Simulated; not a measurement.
# Angle-resolved view of bilayer T-PtS2, part 3 of 3

Aim: the bands that angle-resolved photoemission would see on bilayer T-PtS2, and the vacuum level.

DFT, PBEsol, plane-wave PAW, default files, scalar-relativistic (the session's first sound run).

So far, gap on the k-mesh (eV): step 2 (relaxing the atoms) 0.958; step 3 (layer-resolved bands, DOS and potential) 0.653.

### Step 4. With spin–orbit coupling

This step: DFT, PBEsol, plane-wave PAW, default files, with spin-orbit coupling.

Spin–orbit coupling splits and shifts levels of heavy atoms, so the bands are solved again with spinors.

The input, input.yaml:

```yaml
crystal:
  lattice:
    - [3.5432000002, 0.0, 0.0]
    - [-1.7716000001, 3.0685012108, 0.0]
    - [0.0, 0.0, 22.3264152]
  atoms:
    - { symbol: S, position: [0.3333333333, 0.6666666667, 0.6536181717] }
    - { symbol: Pt, position: [0.0, 0.0, 0.5988267476] }
    - { symbol: S, position: [0.6666666667, 0.3333333333, 0.5456447312] }
    - { symbol: S, position: [0.3333333333, 0.6666666667, 0.4543552688] }
    - { symbol: Pt, position: [0.0, 0.0, 0.4011732524] }
    - { symbol: S, position: [0.6666666667, 0.3333333333, 0.3463818283] }
kpoints:
  mp_grid: { grid: [12, 12, 1] }
  band_path:
    path:
      - [0.3333333333333, 0.3333333333333, 0.0]
      - [0.0, 0.0, 0.0]
      - [0.5, 0.0, 0.0]
      - [0.3333333333333, 0.3333333333333, 0.0]
    npoints: 20
scf:
  occupations: { method: fermi_dirac, width: 0.02 }
  n_extra_bands: 16
hamiltonian:
  xc: pbesol
  pseudopotentials: { kind: paw_fr }
output:
  forces: true
  write_potential: true
  volumetric_format: []
  fatbands: true
magnetization:
  noncollinear: true
  spin_orbit: true
```

Started as:

```sh
> dft run input.yaml --threads 4 --pin off --max-ram 10240MiB --backend cpu --events-out ev --progress --plain --runs-dir out
```

Numbers of over 12 decimals in the logs are rounded to 6 here.

The log of the run:

```text
[...]
non-collinear run that drives no moment, with spin-orbit: no starting moment large enough to seed its density (crystal.atoms[].spin), no starting occupations that ask for one, no magnetisation constraint and no magnetic field, so the semilocal B_xc is pinned to zero
Crystal: 6 atoms, lattice volume = 242.740 Å³
Basis set: ecut = 420 eV, 4689 PW (Γ), exchange–correlation on 48×48×300 points (8 copies of the dense FFT grid, shifted against one another)
Bands: 76, of which v1, the nominal top of the filled ones, is band 60 counted from 1 (59 counted from 0)
Symmetry: 12 space group operations + 12 with time reversal
[...]
k-points: 19 of 144
Projection manifold: j_resolved (fully-relativistic pseudo-atomic orbitals)
[...]
SCF iter   1: F=—  HF=-28380.232302 eV  |F-HF|=—  |Δ(HF+E_count)|=         —  Δρ=6.88e-2  dr2=1.31e1  dr2_m=0.00e0 (ungated)  ethr=3.10e-3  |M|=0.00e0 ∫|m|=0.00e0 μB  |m|>n=0.0e0 m-floor=0.0e0 τ_xc=0.0e0  β_m=0.30  ⟨swp⟩=11.4  Hψ=4272  notcnv=0  defer=26
[...]
spin=Noncollinear: Resta preconditioning applied to the charge; magnetization (m_x, m_y, m_z) channels mix plain (no charge-response kernel on spin).
SCF iter   2: F=—  HF=-28377.754687 eV  |F-HF|=—  |Δ(HF+E_count)|=    2.48e0  Δρ=2.74e-2  dr2=6.86e-1  dr2_m=0.00e0 (ungated)  ethr=3.10e-3  |M|=0.00e0 ∫|m|=0.00e0 μB  |m|>n=0.0e0 m-floor=0.0e0 τ_xc=0.0e0  β_m=0.33  ⟨swp⟩=3.2  Hψ=1516  notcnv=0  defer=152
[...]
SCF iter  10: F=-28377.611986 eV  HF=-28377.611986 eV  |F-HF|=9.39e-10  |Δ(HF+E_count)|=   1.39e-8  Δρ=8.26e-7  dr2=5.27e-9  dr2_m=0.00e0 (ungated)  ethr=1.67e-10  |M|=0.00e0 ∫|m|=0.00e0 μB  |m|>n=0.0e0 m-floor=0.0e0 τ_xc=0.0e0  ⟨swp⟩=10.0  Hψ=4770  notcnv=0
SCF 1 converged in 10 iterations: F = -28377.611986 eV  dr2 = 5.27e-9
[...]
SCF converged after 10 iterations
Magnetization: |M| = 0.0000 μB,  M = (+0.0000, +0.0000, +0.0000) μB
Absolute magnetization: 0.0000 μB (∫|m|)
  site 0: m = (+0.0000, +0.0000, +0.0000) μB, |m| = 0.0000 μB  (R = 0.98 Å)
  site 1: m = (+0.0000, +0.0000, +0.0000) μB, |m| = 0.0000 μB  (R = 0.98 Å)
  site 2: m = (+0.0000, +0.0000, +0.0000) μB, |m| = 0.0000 μB  (R = 0.98 Å)
  site 3: m = (+0.0000, +0.0000, +0.0000) μB, |m| = 0.0000 μB  (R = 0.98 Å)
  site 4: m = (+0.0000, +0.0000, +0.0000) μB, |m| = 0.0000 μB  (R = 0.98 Å)
  site 5: m = (+0.0000, +0.0000, +0.0000) μB, |m| = 0.0000 μB  (R = 0.98 Å)
Free energy (F): -28377.611986 eV
[...]
Internal energy: -28377.611986 eV  (E = F + TS)
E sigma→0 (E₀):  -28377.611986 eV
Fermi energy:    2.422794 eV
[...]
--- Forces (eV/Å), atoms counted from 1 ---
  atom   1  S     -0.00000000    -0.00000000     0.07284268
  atom   2  Pt     0.00000000     0.00000000     0.16409221
  atom   3  S      0.00000000     0.00000000     0.05877200
  atom   4  S     -0.00000000    -0.00000000    -0.05877200
  atom   5  Pt    -0.00000000    -0.00000000    -0.16409221
  atom   6  S      0.00000000     0.00000000    -0.07284268
  max |Σ_I F_I| component: 2.78e-17 eV/Å
--- Band table (eV; the first three rows and the last of 19) ---
  k-point 0: bands = [... 56 lower, 0.8971, 0.8971, 1.8967, 1.8967, 3.7276, 3.7276, 3.9874, 3.9874, ... 12 higher]
  k-point 1: bands = [... 56 lower, 0.9754, 0.9754, 2.0845, 2.0845, 3.4790, 3.4790, 3.7266, 3.7266, ... 12 higher]
  k-point 2: bands = [... 56 lower, 1.0104, 1.0104, 1.7589, 1.7589, 3.2866, 3.2866, 3.4343, 3.4343, ... 12 higher]
  k-point 18: bands = [... 56 lower, 0.3372, 0.3372, 0.5266, 0.5266, 2.8084, 2.8084, 2.9730, 2.9730, ... 12 higher]
```

Run time: 90 s. Hardware: 4 threads of Intel Xeon 6975P-C (Granite Rapids), shared host; peak memory 1.9 GiB.

This step gave:

```
free energy                                                         : -28377.6120 eV
Fermi energy                                                        : 2.423 eV
gap on the k-mesh                                                   : 0.6972 eV
gap on the path                                                     : 0.5808 eV
least direct gap on the path                                        : 1.046 eV
valence top on path                                                 : 0.0071 eV
ionisation potential, upper face                                    : 5.356 eV
upper vacuum level less the lowest empty level (Kohn–Sham affinity) : 4.775 eV
ionisation potential, lower face                                    : 5.356 eV
```

The electronic bands at the labelled points (eV, zero at the valence-band maximum; v1 is the highest filled band, c1 the lowest empty one):

```tsv
point	v4	v3	v2	v1	c1	c2	c3	c4
K	-1.75	-1.75	-1.56	-1.56	0.72	0.72	0.89	0.89
halfway	-1.19	-1.19	-0.75	-0.75	0.79	0.79	1.19	1.19
Γ	-1.19	-1.19	-0.19	-0.19	1.64	1.64	1.90	1.90
halfway	-1.18	-1.18	-0.70	-0.70	0.70	0.70	1.27	1.27
M	-2.51	-2.51	-1.65	-1.65	1.44	1.44	1.51	1.51
halfway	-1.85	-1.85	-1.45	-1.45	1.12	1.12	1.34	1.34
K	-1.75	-1.75	-1.56	-1.56	0.72	0.72	0.89	0.89
```

Side by side:

```tsv
quantity	this run	base run	difference
ionisation potential, upper face (eV)	5.3562	5.3519	0.00430
upper vacuum level less the lowest empty level (Kohn–Sham affinity) (eV)	4.7752	4.8139	-0.0387
gap on the path (eV)	0.5808	0.538	0.0428
gap on the k-mesh (eV)	0.69722	0.65250	0.0447
```

One result that differs is the gap on the path, 0.581 eV against 0.538 eV.

### Step 5. Outcome

```yaml
ionisation_potential: 5.35 eV
electron_affinity_kohn_sham: 4.81 eV
```

**Reading.** The valence top of bilayer T-PtS2 lies 5.35 eV below the vacuum and the lowest empty level 4.81 eV without spin–orbit coupling (5.36 and 4.78 eV with it). The gap on the path is indirect, between two points on the line from K to Γ; with spin–orbit coupling it is indirect, between two points on the line from K to Γ, 0.58 eV. At 21.2 eV the valence spectrum has its highest listed peaks within 10.8 eV at 1.8 eV (Pt 5d), 3.2 eV (Pt 5d), 4.6 eV (Pt 5d) and 6.5 eV (Pt 5d). At 1486.7 eV the valence spectrum has its highest listed peaks within 13 eV at 1.9 eV (Pt 5d), 3.3 eV (Pt 5d), 4.6 eV (Pt 5d) and 6.5 eV (Pt 5d). The shell named is the one with most of the intensity, cross sections included, not always the one with most states there. With spin-orbit coupling on, the ionisation potential stays within 0.02 eV. The in-plane lattice is the parent's, not this functional's own, and band edges are sensitive to such strain. Where the k-mesh misses a band edge that the path finds, ionisation potential and affinity are moved to the path's edges (steps: bands and soc). The affinity uses the Kohn–Sham gap, which is too small, so the true affinity is lower and the true ionisation potential usually higher.

[Logs are printed without paths, hosts, clocks, repeated set-up lines and the standing remarks that a program may print on its own settings, such as how far it seeks lower states.]

[Hosts, paths, dates, database ids (printed as entryN), source tags and the programs' standing remarks are cut or masked in the printed files.]

[Maps of the electrostatic potential energy from the program leave out the sawtooth potential of an applied field or a dipole correction, so their vacuum need not be flat; work functions include it.]
